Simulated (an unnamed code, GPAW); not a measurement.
# Ba2P (model structure): what the settings do to the optical spectrum, part 2 of 2

Aim: to see which settings the spectrum of Ba2P (model structure) depends on. The structure is a model built here, which may or may not match a known phase. The cell is first relaxed with the unnamed code.

GPAW 26.7.0; DFT, revPBE, plane-wave PAW (GPAW data sets), scalar-relativistic, RPA, optical limit.

So far. Step 3 (Ground state): There are states at the Fermi level within the smearing, so the occupations stay smeared and the carriers get a Drude term. Step 7 (Carrier damping, 0.4 eV): The most distinct maxima of the absorbance of the free sheet (base run) lie at 2.43, 3.18, 3.94, 5.17 and 6.23 eV, the highest at 6.23 eV.

## (8) Broadening, 0.5 eV

The broadening is typed; it stands in for lifetimes and for the finite mesh, and it sets peak heights.

File df.py:

```python
from gpaw.response.df import DielectricFunction

df = DielectricFunction('full.gpw', frequencies={'type': 'nonlinear', 'domega0': 0.03, 'omega2': 8},
                        ecut=30,
                        eta=0.5,
                        nbands=63,
                        truncation='2D',
                        rate=0.05,
                        txt='df.txt')
for direction in ['x']:
    df.get_polarizability(xc='RPA', direction=direction, filename=f'df_{direction}.csv')
```

Run with:

```console
$ OMP_NUM_THREADS=1 python df.py
```

Numbers of over 12 decimals in the logs are rounded to 6 here.

Log:

```text
Using integrator: PointIntegrator
NonLinearFrequencyDescriptor(from 0.000 to 43.551 eV, 447 points)
Nonperiodic BCs:  [False False  True]
Using integrator: PointIntegrator
NonLinearFrequencyDescriptor(from 0.000 to 43.551 eV, 447 points)
Nonperiodic BCs:  [False False  True]
Using integrator: PointIntegrator

Calculating chi0 body with:
    Ground state adapter containing:
    Number of spins: 1
    Number of kpoints: 400
    Number of irreducible kpoints: 44
    Number of completely occupied states: 12
    Number of partially occupied states: 15

[...]
Integral kind: spectral function wings

Calculating drude chi0 with:
    Number of frequency points:447
    Plasma frequency decay rate: 0.05 eV

    Ground state adapter containing:
    Number of spins: 1
    Number of kpoints: 400
    Number of irreducible kpoints: 44
    Number of completely occupied states: 12
    Number of partially occupied states: 15

Symmetries of q_c:
    Direct symmetries (Uq -> q): 12
    Indirect symmetries (TUq -> q): 0
In total 12 allowed symmetries.

44 groups of equivalent kpoints. 89.0% reduction.

Integral kind: intraband
Plasma frequency:
[[1.44+0.j 0.  +0.j 0.  +0.j]
 [0.  +0.j 1.44+0.j 0.  -0.j]
 [0.  +0.j 0.  -0.j 0.01+0.j]]
```

Read-outs, printed or worked out from the files:

- strongest absorbance peak: 6.190 eV
- peak absorbance: 6.704 %

The absorbance of the free sheet has structure finer than the step of the table below, so its rows give means over 0.5 eV, whole bins alone (the curve runs from 0.305 to 12.9 eV). Peaks (eV: height): base run 2.43: 6.35, 3.18: 8.12, 3.94: 7.12, 5.17: 6.66, 6.23: 10.4; broadening, 0.5 eV 6.18: 6.70.

The runs together. Absorbance of the free sheet against photon energy; means over each step:

```csv
photon energy (eV),base run (%),"broadening, 0.5 eV (%)"
1.0,0.702,1.44
1.5,1.03,1.69
2.0,3.52,2.90
2.5,5.68,4.29
3.0,6.66,5.24
3.5,6.32,5.64
4.0,6.30,5.66
4.5,5.63,5.59
5.0,5.77,5.69
5.5,6.45,6.09
6.0,7.84,6.58
6.5,7.88,6.30
7.0,4.56,5.04
7.5,3.20,3.93
8.0,2.50,3.23
8.5,2.28,2.84
9.0,2.08,2.63
9.5,2.39,2.56
10.0,2.18,2.48
10.5,2.27,2.38
11.0,1.87,2.21
11.5,1.66,2.10
12.0,1.81,2.11
12.5,1.89,2.19
```

## (9) Coarser mesh, 10×10×1

The spectrum is a sum over the zone, so the mesh is the first thing to converge.

This step: DFT, revPBE, plane-wave PAW (GPAW data sets), scalar-relativistic, bands at fixed density (GPAW 26.7.0).

File nscf.py:

```python
from ase.dft.bandgap import bandgap
from gpaw import GPAW, FermiDirac

calc = GPAW('gs.gpw').fixed_density(kpts={'size': (10, 10, 1), 'gamma': True}, nbands=69, convergence={'bands': 63},
                                    occupations=FermiDirac(0.05), txt='nscf.txt')
print('gap (eV)', bandgap(calc, output=None)[0])
print('direct gap (eV)', bandgap(calc, direct=True, output=None)[0])
print('top band over the Fermi level (eV)', min(calc.get_eigenvalues(kpt=k)[62] for k in range(len(calc.get_ibz_k_points()))) - calc.get_fermi_level())
calc.write('full.gpw', mode='all')
```

Run with:

```console
$ OMP_NUM_THREADS=1 python nscf.py
```

Log:

```text
Diagonalizing LCAO Hamiltonian
Converting LCAO to pw mode
convergence criteria:
- Maximum integral of absolute [eigenst]ate change: 4e-08 eV^2 / valence electron
maximum number of iterations: 150

SCF iterations
|iter     |      energy | eigst |  dens |
|iter:   1||             | +3.68 |       |
|iter:   2||             | +2.28 |       |
|iter:   3||             | +1.20 |       |
[...]
|iter:  19||             | -7.07 |       |
|iter:  20||             | -7.30 |       |
|iter:  21||             | -7.53c|       |
SCF steps: 21
  __  _  _
 | _ |_)|_||  |
 |__||  | ||/\| - 26.7.0

Versions:
  Python: 3.12.14
  ASE:    3.29.0
  Numpy:  2.5.5
  Scipy:  1.18.1
  Libxc:  7.0.0

Input parameters:
  mode=PW(ecut=450.000000),
  convergence={'bands': 63},
  gpts=array([24, 24, 96]),
  kpts=MonkhorstPack(size=(10, 10, 1), gamma=True),
  maxiter=150,
  nbands=69,
  occupations=Occupations(name='fermi-dirac', width=0.05, fixmagmom=False),
  parallel={},
  xc=XC(name='revPBE')

--- standard output ---
gap (eV) 0.0
direct gap (eV) 0.0
top band over the Fermi level (eV) 12.968024
```

## (10) Dielectric function on the coarser mesh, 10×10×1

This step: DFT, revPBE, plane-wave PAW (GPAW data sets), scalar-relativistic, RPA, optical limit (GPAW 26.7.0).

Edit df.py of step 8 so:

```diff
@@ -4,3 +4,3 @@
                         ecut=30,
-                        eta=0.5,
+                        eta=0.05,
                         nbands=63,
```

Run with:

```console
$ OMP_NUM_THREADS=1 python df.py
```

Log:

```text
Using integrator: PointIntegrator
NonLinearFrequencyDescriptor(from 0.000 to 43.551 eV, 447 points)
Nonperiodic BCs:  [False False  True]
Using integrator: PointIntegrator
NonLinearFrequencyDescriptor(from 0.000 to 43.551 eV, 447 points)
Nonperiodic BCs:  [False False  True]
Using integrator: PointIntegrator

Calculating chi0 body with:
    Ground state adapter containing:
    Number of spins: 1
    Number of kpoints: 100
    Number of irreducible kpoints: 14
    Number of completely occupied states: 12
    Number of partially occupied states: 15

[...]
Integral kind: spectral function wings

Calculating drude chi0 with:
    Number of frequency points:447
    Plasma frequency decay rate: 0.05 eV

    Ground state adapter containing:
    Number of spins: 1
    Number of kpoints: 100
    Number of irreducible kpoints: 14
    Number of completely occupied states: 12
    Number of partially occupied states: 15

Symmetries of q_c:
    Direct symmetries (Uq -> q): 12
    Indirect symmetries (TUq -> q): 0
In total 12 allowed symmetries.

14 groups of equivalent kpoints. 86.0% reduction.

Integral kind: intraband
Plasma frequency:
[[1.56-0.j 0.  -0.j 0.  -0.j]
 [0.  -0.j 1.56-0.j 0.  -0.j]
 [0.  -0.j 0.  -0.j 0.01+0.j]]
```

The sum runs over mesh points 0.16 Å⁻¹ apart with no interpolation, so peaks are partly noise of the mesh, and the Drude plasma energy, a sum over the Fermi surface, isn't converged.

The absorbance of the free sheet has structure finer than the step of the table below, so its rows give means over 0.5 eV, whole bins alone (the curve runs from 0.305 to 12.9 eV). Peaks (eV: height): base run 2.43: 6.35, 3.18: 8.12, 3.94: 7.12, 5.17: 6.66, 6.23: 10.4; dielectric function on the coarser mesh, 10×10×1 2.98: 7.99, 3.22: 9.11, 3.59: 7.19, 5.61: 8.01, 5.87: 7.91, 6.18: 11.0, 6.60: 8.24.

The runs together. The absorbance of the free sheet by photon energy; means over each step:

```
photon energy (eV)  base run (%)  dielectric function on the coarser mesh, 10×10×1 (%)
               1.0         0.702                                                 0.778
               1.5          1.03                                                  1.07
               2.0          3.52                                                  3.50
               2.5          5.68                                                  5.65
               3.0          6.66                                                  6.68
               3.5          6.32                                                  6.34
               4.0          6.30                                                  6.30
               4.5          5.63                                                  5.70
               5.0          5.77                                                  5.66
               5.5          6.45                                                  6.31
               6.0          7.84                                                  8.09
               6.5          7.88                                                  7.80
               7.0          4.56                                                  4.60
               7.5          3.20                                                  3.03
               8.0          2.50                                                  2.61
               8.5          2.28                                                  2.17
               9.0          2.08                                                  2.17
               9.5          2.39                                                  2.38
              10.0          2.18                                                  2.11
              10.5          2.27                                                  2.30
              11.0          1.87                                                  1.96
              11.5          1.66                                                  1.56
              12.0          1.81                                                  1.82
              12.5          1.89                                                  1.87
```

## (11) What came out

What this shows: The carriers' damping of 0.05 eV is typed, not computed; it shapes the response at the lowest energies. Spin-orbit coupling is left out although heavy atoms are present. The curves end at 13 eV, about where the summed bands run out. GPAW gives the polarisability directly, with the Coulomb interaction cut off across the sheet. GPAW's carrier term has the form −ωp²/(ω + i·rate)², which damps like twice the rate and fails at low energy, so the curves leave the lowest energies out. In the base run the sum runs over mesh points 0.08 Å⁻¹ apart with no interpolation, so peaks are partly noise of the mesh, and the Drude plasma energy, a sum over the Fermi surface, isn't converged.

[Machine, clock and banner lines and Python warnings are left out of the logs.]

[Logs are printed without paths, hosts, clocks, repeated set-up lines and the standing remarks that a program may print on its own settings, such as how far it seeks lower states.]

[Hosts, paths, dates, database ids (printed as entryN), source tags and the programs' standing remarks are cut or masked in the printed files.]
